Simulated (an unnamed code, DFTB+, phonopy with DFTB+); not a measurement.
# CuS (F-43m): cheap methods against DFT phonons

Wanted: phonons of CuS (F-43m) from tight binding beside DFT, with their cost.

Method: DFT LDA, scalar-relativistic, plane waves, PAW (first level), in the unnamed code.

**1. Starting point**

It takes space group F-43m (No. 216, cubic). Conventional cell: a = 5.160 Å, b = 5.160 Å, c = 5.160 Å, α = 90.00°, β = 90.00°, γ = 90.00°. Nearest to Cu lie 4 S at 2.23 Å. S has 4 Cu at 2.23 Å nearest. Farther neighbours and most contacts between anions are not listed.

**2. A probe with smearing**

A cheap run with smearing and empty bands tells whether the crystal has a gap, which sets the smearing width and the k meshes later on.

input.yaml reads:

```yaml
crystal:
  lattice:
    - [-2.58003011, 0.0, 2.58003011]
    - [0.0, 2.58003011, 2.58003011]
    - [-2.58003011, 2.58003011, 0.0]
  atoms:
    - { symbol: Cu, position: [0.25, 0.25, 0.25] }
    - { symbol: S, position: [0.0, 0.0, 0.0] }
kpoints:
  mp_grid: { grid: [6, 6, 6] }
hamiltonian:
  xc: lda
scf:
  occupations: { method: gaussian, width: 0.1 }
output:
  forces: true
  stress: true
  eigenvalues: true
```

Started as:

```console
$ dft run input.yaml --threads 2 --pin off --max-ram 5120MiB --backend cpu --events-out ev --progress --plain --runs-dir out
```

Numbers of over 12 decimals in the logs are rounded to 6 here.

The program printed:

```text
Engine: dft, x86_64-unknown-linux-gnu
Pseudopotentials: kind: paw
Pseudopotential: Cu, paw, valence charge 19, recommended cutoff 420 eV (normal), Cu.paw
Pseudopotential: S, paw, valence charge 6, recommended cutoff 420 eV (normal), S.paw
Functional definition: SPW92
  exchange = slater_x
  correlation = pw_c
Crystal: 2 atoms, lattice volume = 34.348 Å³
Basis set: ecut = 420 eV, 645 PW (Γ)
Bands: 17, of which v1, the nominal top of the filled ones, is band 13 counted from 1 (12 counted from 0)
Symmetry: 24 space group operations
Space group: F-43m (ITA 216), of the structure as read, at distance tolerance 3.3e-5 Å
k-points: 16 of 216 (time reversal used)
Non-local potential: Cu, projectors of the file, l = 0: 3, l = 1: 2, l = 2: 3, l = 3: 1
Non-local potential: S, projectors of the file, l = 0: 2, l = 1: 2, l = 2: 2
PAW form: soft (Blöchl's): semilocal exchange-correlation on the pseudo side does not see the compensation charge
[...]
E_ewald      = -2794.826449
  E_core_change = 0.602858  (= ΣΔE_core)
  E_smearing   = -0.008468  (= −TS)
  E_closure    = -0.000000  (closes the sum)
  Σ components = -7425.682856   (vs F -7425.682856, Δ=0.00e0)
--- Forces (eV/Å), atoms counted from 1 ---
  atom   1  Cu    -0.00000000    -0.00000000    -0.00000000
  atom   2  S     -0.00000000    -0.00000000     0.00000000
  max |Σ_I F_I| component: 6.01e-17 eV/Å
--- Stress (GPa, compression-positive) ---
       -5.200279      -0.000000      -0.000000
       -0.000000      -5.200279      -0.000000
       -0.000000      -0.000000      -5.200279
  P = ⅓ Tr σ = -5.2003 GPa (-52.003 kbar)
--- Band table (eV; the first three rows and the last of 16) ---
  k-point 0: bands = [... 9 lower, 5.4949, 9.4869, 9.4869, 9.4869, 11.5341, 15.3046, 15.3046, 15.3046]
  k-point 1: bands = [... 9 lower, 5.4830, 8.0098, 9.1708, 9.1708, 12.5813, 15.3647, 15.7707, 15.7707]
  k-point 2: bands = [... 9 lower, 5.5128, 6.3189, 8.5998, 8.5998, 12.7981, 16.0127, 16.0127, 16.8889]
  k-point 15: bands = [... 9 lower, 5.5607, 5.7631, 6.2107, 6.9073, 13.6945, 14.7442, 18.0981, 18.2011]
[key lines of the parts left out:]
SCF converged after 7 iterations
Free energy (F): -7425.682856 eV
Fermi energy:    8.160811 eV
```

Wall time 0.49 s (2 threads of Intel Xeon Platinum 8488C (Sapphire Rapids), shared host); peak memory 0.34 GiB; 0.81 s of CPU time.

Worked out from the results:

| Quantity | Value |
| --- | --- |
| pressure | -5.200 GPa |
| volume per atom | 17.17 Å³ |
| gap on the k-mesh | 0 eV |

No gap opens on this mesh, so smearing is kept; the start stands at -5.2 GPa.

**3. Relaxation**

Harmonic phonons need atoms free of forces, and the cell at zero pressure is wanted, so the reference level first brings cell and atoms to rest.

input.yaml, the sections that differ from step 2:

```yaml
kpoints:
  mp_grid: { grid: [12, 12, 12] }
output:
  forces: true
  stress: true
  eigenvalues: true
  write_density: true
  write_potential: true
  elf: true
  volumetric_format: npy
relax:
  adjacent_minimum: "off"
  f_tol: 0.005
  max_steps: 80
  cell: { stress_tol: 0.05 }
# crystal, hamiltonian, scf: as in step 2
```

The program printed:

```text
[...]
Crystal: 2 atoms, lattice volume = 34.348 Å³
Basis set: ecut = 420 eV, 645 PW (Γ)
Bands: 17, of which v1, the nominal top of the filled ones, is band 13 counted from 1 (12 counted from 0)
Symmetry: 24 space group operations
[...]
k-points: 72 of 1728 (time reversal used)
[...]
SCF iter   1: F=—  HF=-7425.699213 eV  |F-HF|=—  |Δ(HF+E_count)|=         —  Δρ=1.16e-2  dr2=2.26e-2  ethr=1.77e-3  ⟨swp⟩=5.1  Hψ=6148  notcnv=0
[...]
SCF iter   7: F=-7425.691423 eV  HF=-7425.691423 eV  |F-HF|=8.90e-10  |Δ(HF+E_count)|=   1.69e-7  Δρ=2.60e-6  dr2=1.13e-9  ethr=4.00e-10  ⟨swp⟩=6.8  Hψ=7659  notcnv=0
SCF 1 converged in 7 iterations: F = -7425.691423 eV  dr2 = 1.13e-9
[...]
relax step   1: F+E_penalty+E_count = -7425.69142320 eV  Δ(F+E_penalty+E_count) = +0.000e0 eV  max|allowed force component| = 1.561e-17 eV/Å  Δτ_max = 0.0000 Å  P = -5.156 GPa  Ω = 34.348 Å³  (7 SCF iters, dr2 threshold 1.00e-7 eV, accepted)
[...]
relax step   2: F+E_penalty+E_count = -7425.71514978 eV  Δ(F+E_penalty+E_count) = -2.373e-2 eV  max|allowed force component| = 1.431e-17 eV/Å  Δτ_max = 0.0000 Å  P = -2.615 GPa  Ω = 33.392 Å³  energy of the carried Pulay correction = +3.190e-4 eV  (6 SCF iters, dr2 threshold 2.00e-7 eV, accepted)
[...]
relax step   4: F+E_penalty+E_count = -7425.72245963 eV  Δ(F+E_penalty+E_count) = -5.396e-5 eV  max|allowed force component| = 3.065e-17 eV/Å  Δτ_max = 0.0000 Å  P = +0.003 GPa  Ω = 32.551 Å³  energy of the carried Pulay correction = +6.070e-4 eV  (5 SCF iters, dr2 threshold 2.00e-7 eV, accepted)
[...]
relax step   5: F+E_penalty+E_count = -7425.72189710 eV  Δ(F+E_penalty+E_count) = +5.625e-4 eV  max|allowed force component| = 1.503e-17 eV/Å  Δτ_max = 0.0000 Å  P = -0.004 GPa  Ω = 32.551 Å³  stress off target by 4.24e-3 GPa  SCF on the basis re-selected at this cell (its energy is not comparable with the rows above)  (5 SCF iters)
basis re-selected at this cell: Δ(F+E_penalty+E_count) = +5.625e-4 eV, ΔP = -0.007 GPa vs the last step (what re-selecting the basis moved, of the pressure what is left beyond the Pulay correction that the steps carried, after the strain that the cell walked since its last selection, with what the two solves' SCF thresholds leave and, on support functions, any second-order correction that the steps lacked; it is no measure of the basis error at this ecutwfc). The dense FFT grid was sized anew with the basis: this SCF ran on 24×24×24 points, the steps before it on 25×25×25, so part of this shift can come from that change (see relax.cell in the input reference). [rest of the remark cut]
SCF converged after 5 iterations
Free energy (F): -7425.721897 eV
[...]
Internal energy: -7425.715085 eV  (E = F + TS)
E sigma→0 (E₀):  -7425.718491 eV
Entropy (-TS):   -0.006812 eV (-3.406 meV/atom)
Fermi energy:    9.034949 eV
[...]
--- Stress (GPa, compression-positive) ---
       -0.004240       0.000000       0.000000
        0.000000      -0.004240      -0.000000
        0.000000      -0.000000      -0.004240
  P = ⅓ Tr σ = -0.0042 GPa (-0.042 kbar)
--- Band table (eV; the first three rows and the last of 72) ---
  k-point 0: bands = [... 9 lower, 6.1226, 10.4377, 10.4377, 10.4377, 12.6607, 16.1411, 16.1411, 16.1411]
  k-point 1: bands = [... 9 lower, 6.1174, 9.8921, 10.3405, 10.3405, 13.0908, 16.1189, 16.2944, 16.2944]
  k-point 2: bands = [... 9 lower, 6.1090, 8.8665, 10.0906, 10.0906, 13.6773, 16.3041, 16.6394, 16.6394]
  k-point 71: bands = [... 9 lower, 6.2188, 6.4200, 6.7448, 7.6949, 15.4346, 16.9011, 17.7868, 18.0515]
--- Relaxed structure (4 steps of the walk, 4 accepted, 1 SCFs on fresh bases) ---
  F+E_penalty+E_count = -7425.72189710 eV   max|allowed force component| = 1.503e-17 eV/Å   (the final SCF, on the basis selected at the relaxed cell)
  cell:  # Å, volume = 32.5509 Å³
    - [-2.534219, 0, 2.534219]
    - [0, 2.534219, 2.534219]
    - [-2.534219, 2.534219, 0]
  atoms:
    - { symbol: Cu, position: [0.250000, 0.250000, 0.25] }
    - { symbol: S, position: [0, 0, 0] }
```

It took 13 s on 2 threads; peak memory 0.42 GiB.

Step by step:

| step | energy less that of the first step (eV) | largest force component (eV/Å) | pressure (GPa) | volume (Å³) |
| --- | --- | --- | --- | --- |
| 1 | 0.0000 | 0.0000 | -5.16 | 34.35 |
| 2 | -0.0237 | 0.0000 | -2.61 | 33.39 |
| 3 | -0.0310 | 0.0000 | 0.30 | 32.46 |
| 4 | -0.0310 | 0.0000 | 0.00 | 32.55 |
| 5* | -0.0305 | 0.0000 | 0.00 | 32.55 |

Relaxation steps marked * repeat the geometry before them on a plane-wave basis chosen anew for their cell, so energy and pressure can jump there.

The run keeps the 24 symmetry operations that it works with, so distortions that break them were not tested.

| conventional cell, symmetrised | before | after | change |
| --- | --- | --- | --- |
| a (Å) | 5.160 | 5.068 | -1.8 % |
| b (Å) | 5.160 | 5.068 | -1.8 % |
| c (Å) | 5.160 | 5.068 | -1.8 % |
| volume (Å³/atom) | 17.17 | 16.28 | -5.2 % |

The relaxed structure:

```
Cu S
1.0
    -2.53422    0.00000    2.53422
     0.00000    2.53422    2.53422
    -2.53422    2.53422    0.00000
Cu S
1 1
Direct
  0.25000 0.25000 0.25000
  0.00000 0.00000 0.00000
```

Worked out from the results:

```yaml
pressure: -0.004240 GPa
volume_per_atom: 16.28 Å³
```

**4. Tight relaxation**

Linear response wants forces and stress near zero, so the relaxation is tightened. Mesh or smearing change with it, which can move the cell a little.

input.yaml reads:

```yaml
crystal:
  lattice:
    - [-2.5342192543, 0.0, 2.5342192543]
    - [0.0, 2.5342192543, 2.5342192543]
    - [-2.5342192543, 2.5342192543, 0.0]
  atoms:
    - { symbol: Cu, position: [0.25, 0.25, 0.25] }
    - { symbol: S, position: [0.0, 0.0, 0.0] }
kpoints:
  mp_grid: { grid: [12, 12, 12] }
hamiltonian:
  xc: lda
scf:
  occupations: { method: methfessel_paxton, width: 0.15 }
output:
  forces: true
  stress: true
  eigenvalues: true
relax:
  adjacent_minimum: "off"
  f_tol: 0.001
  max_steps: 60
  cell: { stress_tol: 0.01 }
```

The program printed:

```text
[...]
Crystal: 2 atoms, lattice volume = 32.551 Å³
Basis set: ecut = 420 eV, 609 PW (Γ)
Bands: 17, of which v1, the nominal top of the filled ones, is band 13 counted from 1 (12 counted from 0)
Symmetry: 24 space group operations
[...]
k-points: 72 of 1728 (time reversal used)
[...]
SCF iter   1: F=—  HF=-7425.726271 eV  |F-HF|=—  |Δ(HF+E_count)|=         —  Δρ=1.22e-2  dr2=2.33e-2  ethr=1.77e-3  ⟨swp⟩=5.1  Hψ=6169  notcnv=0
[...]
SCF iter   7: F=-7425.718268 eV  HF=-7425.718268 eV  |F-HF|=3.21e-10  |Δ(HF+E_count)|=   6.78e-8  S|Δr|=    0.00e0  Δρ=1.42e-6  dr2=3.64e-10  ethr=4.00e-10  ⟨swp⟩=4.8  Hψ=4467  notcnv=0
SCF 1 converged in 7 iterations: F = -7425.718268 eV  dr2 = 3.64e-10
[...]
relax step   1: F+E_penalty+E_count = -7425.71826845 eV  Δ(F+E_penalty+E_count) = +0.000e0 eV  max|allowed force component| = 2.313e-17 eV/Å  Δτ_max = 0.0000 Å  P = -0.036 GPa  Ω = 32.551 Å³  (7 SCF iters, dr2 threshold 1.00e-7 eV, accepted)
[...]
relax step   2: F+E_penalty+E_count = -7425.71827140 eV  Δ(F+E_penalty+E_count) = -2.950e-6 eV  max|allowed force component| = 2.371e-17 eV/Å  Δτ_max = 0.0000 Å  P = -0.017 GPa  Ω = 32.545 Å³  energy of the carried Pulay correction = +2.004e-6 eV  (4 SCF iters, dr2 threshold 3.23e-9 eV, accepted)
[...]
relax step   4: F+E_penalty+E_count = -7425.71826754 eV  Δ(F+E_penalty+E_count) = +5.861e-6 eV  max|allowed force component| = 1.908e-17 eV/Å  Δτ_max = 0.0000 Å  P = +0.000 GPa  Ω = 32.540 Å³  stress off target by 1.41e-5 GPa  SCF on the basis re-selected at this cell (its energy is not comparable with the rows above)  (5 SCF iters)
[...]
SCF converged after 5 iterations
Stability not checked: this state was not tested for a lower state beside it, because cold or Methfessel-Paxton smearing, or corrected tetrahedra, fill the levels in a way that the test cannot read (fill_not_monotonic; see scf.lower_state_search)
Free energy (F): -7425.718268 eV
[...]
Internal energy: -7425.719070 eV  (E = F + TS)
E sigma→0 (E₀):  -7425.718468 eV
Entropy (-TS):   0.000803 eV (0.401 meV/atom)
Fermi energy:    9.040245 eV
[...]
--- Stress (GPa, compression-positive) ---
        0.000014      -0.000000      -0.000000
       -0.000000       0.000014       0.000000
       -0.000000      -0.000000       0.000014
  P = ⅓ Tr σ = 0.0000 GPa (0.000 kbar)
--- Band table (eV; the first three rows and the last of 72) ---
  k-point 0: bands = [... 9 lower, 6.1267, 10.4434, 10.4434, 10.4434, 12.6677, 16.1463, 16.1463, 16.1463]
  k-point 1: bands = [... 9 lower, 6.1215, 9.8977, 10.3461, 10.3461, 13.0977, 16.1242, 16.2996, 16.2996]
  k-point 2: bands = [... 9 lower, 6.1131, 8.8717, 10.0961, 10.0961, 13.6840, 16.3099, 16.6448, 16.6448]
  k-point 71: bands = [... 9 lower, 6.2225, 6.4242, 6.7493, 7.6995, 15.4401, 16.9079, 17.7923, 18.0576]
--- Relaxed structure (3 steps of the walk, 3 accepted, 1 SCFs on fresh bases) ---
[...]
cell:  # Å, volume = 32.5401 Å³
    - [-2.533941, 0, 2.533941]
    - [0, 2.533941, 2.533941]
    - [-2.533941, 2.533941, 0]
  atoms:
    - { symbol: Cu, position: [0.250000, 0.250000, 0.250000] }
    - { symbol: S, position: [0, 0, 0] }
```

Run time: 7.4 s. Hardware: 2 threads; peak memory 0.43 GiB.

Little changed from the start: no atom moved by 0.005 Å and no cell edge by 0.1 %.

Numbers from this step:

* pressure: 1.41e-5 GPa
* volume per atom: 16.27 Å³

The pressure is down to 1.4e-5 GPa, small enough for phonons.

**5. Reference phonons by linear response**

Linear response needs no supercell and no finite shift, so it serves as the reference.

input.yaml reads:

```yaml
crystal:
  lattice:
    - [-2.5339409336, 0.0, 2.5339409336]
    - [0.0, 2.5339409336, 2.5339409336]
    - [-2.5339409336, 2.5339409336, 0.0]
  atoms:
    - { symbol: Cu, position: [0.25, 0.25, 0.25] }
    - { symbol: S, position: [0.0, 0.0, 0.0] }
kpoints:
  mp_grid: { grid: [12, 12, 12] }
hamiltonian:
  xc: lda
scf:
  occupations: { method: methfessel_paxton, width: 0.15 }
output:
  eigenvalues: true
phonons:
  method: dfpt
  qmesh: [3, 3, 3]
  temperatures: { t_max: 1000, t_step: 50 }
  qpath:
    path:
      - [[0.0, 0.0, 0.0], [0.0, 0.5, 0.5], [0.0, 0.625, 0.375]]
      - [[-0.375, 0.375, 0.0], [0.0, 0.0, 0.0], [0.0, 0.5, 0.0], [-0.25, 0.5, 0.25], [0.0, 0.5, 0.5]]
    npoints: 12
```

The program printed:

```text
[...]
Crystal: 2 atoms, lattice volume = 32.540 Å³
Basis set: ecut = 420 eV, 609 PW (Γ), exchange–correlation on 48×48×48 points (8 copies of the dense FFT grid, shifted against one another)
Bands: 17, of which v1, the nominal top of the filled ones, is band 13 counted from 1 (12 counted from 0)
Symmetry: 24 space group operations
k-points: 72 of 1728 (time reversal used)
[...]
SCF iter   1: F=—  HF=-7425.726276 eV  |F-HF|=—  |Δ(HF+E_count)|=         —  Δρ=1.22e-2  dr2=2.33e-2  ethr=1.77e-3  ⟨swp⟩=5.1  Hψ=6172  notcnv=0
[...]
SCF iter   8: F=-7425.718270 eV  HF=-7425.718270 eV  |F-HF|=9.09e-13  |Δ(HF+E_count)|=  5.18e-11  S|Δr|=    0.00e0  Δρ=1.58e-7  dr2=3.93e-12  ethr=1.00e-12  ⟨swp⟩=4.8  Hψ=6371  notcnv=0
SCF 1 converged in 8 iterations: F = -7425.718270 eV  dr2 = 3.93e-12
[...]
phonons: the bands overlap, so this run is a metal and interpolates without the dipole-dipole term. If the crystal is really an insulator or semiconductor, its LO-TO splitting is missing
NSCF: frozen V_eff on 72 k-points
[...]
DFPT response loops at q = (0, 0, 0) (fractional): preconditioner auto → Kerker (q_TF=auto, 2.611 Å⁻¹) (partly filled bands, converged f_vac=0.025); β = 1.00, the filter's whole step (`scf.mixing.beta` (0.50) is not read by the response loops under this deck's `scf.mixing.preconditioner`; to damp them name `kerker` or `kerker_dos`, under which they read `scf.mixing.beta`, and type it under 1.00, their step now; both keys bind the ground state too); Broyden in place of MSR1
[...]
SCF converged after 8 iterations
[...]
Free energy (F): -7425.718270 eV
[...]
Internal energy: -7425.719072 eV  (E = F + TS)
E sigma→0 (E₀):  -7425.718470 eV
Entropy (-TS):   0.000803 eV (0.401 meV/atom)
Fermi energy:    9.040245 eV
[...]
--- Band table (eV; the first three rows and the last of 72) ---
  k-point 0: bands = [... 9 lower, 6.1267, 10.4434, 10.4434, 10.4434, 12.6677, 16.1463, 16.1463, 16.1463]
  k-point 1: bands = [... 9 lower, 6.1215, 9.8977, 10.3461, 10.3461, 13.0977, 16.1242, 16.2996, 16.2996]
  k-point 2: bands = [... 9 lower, 6.1131, 8.8717, 10.0961, 10.0961, 13.6840, 16.3099, 16.6448, 16.6448]
  k-point 71: bands = [... 9 lower, 6.2225, 6.4242, 6.7493, 7.6995, 15.4401, 16.9079, 17.7923, 18.0576]
--- Phonons (Γ-DFPT): 2 representative perturbations + reference (Σ response iterations 6) ---
  ASR residual: 9.888e-5 → 0.000e0 eV/Å²; symmetrization residual: 9.577e-8 eV/Å²
  ASR residual per site (eV/Å²): 6.96e-5 9.89e-5
  Γ frequencies (cm⁻¹): 0.00 0.00 0.00 302.34 302.34 302.34
--- Phonons (arbitrary-q DFPT): 4 irreducible q on the 3×3×3 mesh ---
  q = [0.0000, 0.0000, 0.0000] (star 1, of the zone-centre solve; hermiticity 2.67e-8, symmetrization 1.10e-12): -0.00 -0.00 0.00 302.34 302.34 302.34
  q = [0.0000, 0.0000, 0.3333] (star 8, 2 solved perturbations on 936 of 1728 k-point pairs; hermiticity 3.02e-7, symmetrization 2.14e-8): 63.69 63.69 164.89 317.94 320.82 320.82
  q = [0.0000, 0.3333, 0.3333] (star 6, 4 solved perturbations in 1608 linear systems a pass and spin channel, the states on 510 of 1728 k-point pairs; hermiticity 6.76e-7, symmetrization 1.93e-7): 84.68 84.68 179.71 313.84 318.13 318.13
[...]
sum rule: each row above includes the acoustic sum rule's correction from the zone centre's row sums; it moved no ω² by more than (0.92 cm⁻¹)²
  mesh force constants: q→R imaginary residual 1.57e-16; ASR residual 9.888e-5 → 0.000e0 eV/Å²; symmetrization residual 5.329e-15 eV/Å²
  interpolated dispersion: 74 rows × 6 modes
  density of states and harmonic sums: on the 21×21×21 q-mesh, interpolated from the force constants of a 3×3×3 supercell (no non-analytic term)
  largest difference from the sums on the solved wave vectors: F 2.47e-2 eV, S 3.42e-5 and C_V 9.55e-6 eV/K
  zero-point energy: 0.081015 eV/cell   skipped modes (ω ≤ 0): 3   left out of the sums: 5.40e-5 of the cell's modes: C_V's classical limit lies that fraction below 3 k_B per atom; for a crystal, a wire or a layer, F and S can be off by more, and a phonons.interpolated_qmesh denser along its periods is the remedy for the sampling
```

Run time: 1.8 min. Hardware: 2 threads; peak memory 1.5 GiB; 3.6 min of CPU time.

Worked out from the results:

```yaml
sum_rule_residual_before_enforcement: 9.89e-5 eV/Å²
lowest_frequency_on_the_path: 0 cm⁻¹
share_of_modes_beyond_3i_cm_minus1_on_the_dense_interpolated_mesh: 0
mean_frequency: 217.8 cm⁻¹
debye_temperature_second_moment: 454 K
logarithmic_mean_frequency: 182.5 cm⁻¹
highest_optical_zone_centre_mode_no_lo_to_term: 302.3 cm⁻¹
lowest_optical_zone_centre_mode: 302.3 cm⁻¹
lowest_mode_on_the_q_mesh_acoustic_ones_at_the_zone_centre_apart: 63.69 cm⁻¹
zero_point_energy_per_atom: 40.51 meV
heat_capacity_at_300_k: 22.38 J/(mol atoms K)
vibrational_entropy_at_300_k: 29.61 J/(mol atoms K)
```

Frequencies (cm⁻¹) at each irreducible wavevector; negative means imaginary. Frequencies by wavevector:

| q (fractions) | star | mode 1 | mode 2 | mode 3 | mode 4 | mode 5 | mode 6 |
| --- | --- | --- | --- | --- | --- | --- | --- |
| 0 0 0 | 1 | 0 | 0 | 0 | 302.3 | 302.3 | 302.3 |
| 0 0 0.3333 | 8 | 63.69 | 63.69 | 164.9 | 317.9 | 320.8 | 320.8 |
| 0 0.3333 0.3333 | 6 | 84.68 | 84.68 | 179.7 | 313.8 | 318.1 | 318.1 |
| 0 0.3333 -0.3333 | 12 | 81.38 | 108.2 | 191.8 | 315.1 | 325.5 | 346.2 |

No LO-TO term; unit eigenvectors of the mass-weighted matrix. Modes at Γ, with each element's share of the kinetic energy:

| mode | frequency (cm⁻¹) | symmetry | Cu % | S % |
| --- | --- | --- | --- | --- |
| 1 | 0.0 | T2 | 66 | 34 |
| 2 | 0.0 | T2 | 66 | 34 |
| 3 | 0.0 | T2 | 66 | 34 |
| 4 | 302.3 | T2 | 34 | 66 |
| 5 | 302.3 | T2 | 34 | 66 |
| 6 | 302.3 | T2 | 34 | 66 |

Displacements in mode 4 (302.3 cm⁻¹), the largest set to 1:
```
Cu1  0.00 -0.50  0.08
S2   0.00  1.00 -0.16
```

The lowest mode on the 3×3×3 mesh, acoustic ones at Γ apart, lies at 64 cm⁻¹.

(Part 1 of 3 ends here.)

[Host names and launcher messages were left out of these logs when they were recorded.]

[Logs are printed without paths, hosts, clocks, repeated set-up lines and the standing remarks that a program may print on its own settings, such as how far it seeks lower states.]

[Hosts, paths, dates, database ids (printed as entryN), source tags and the programs' standing remarks are cut or masked in the printed files.]
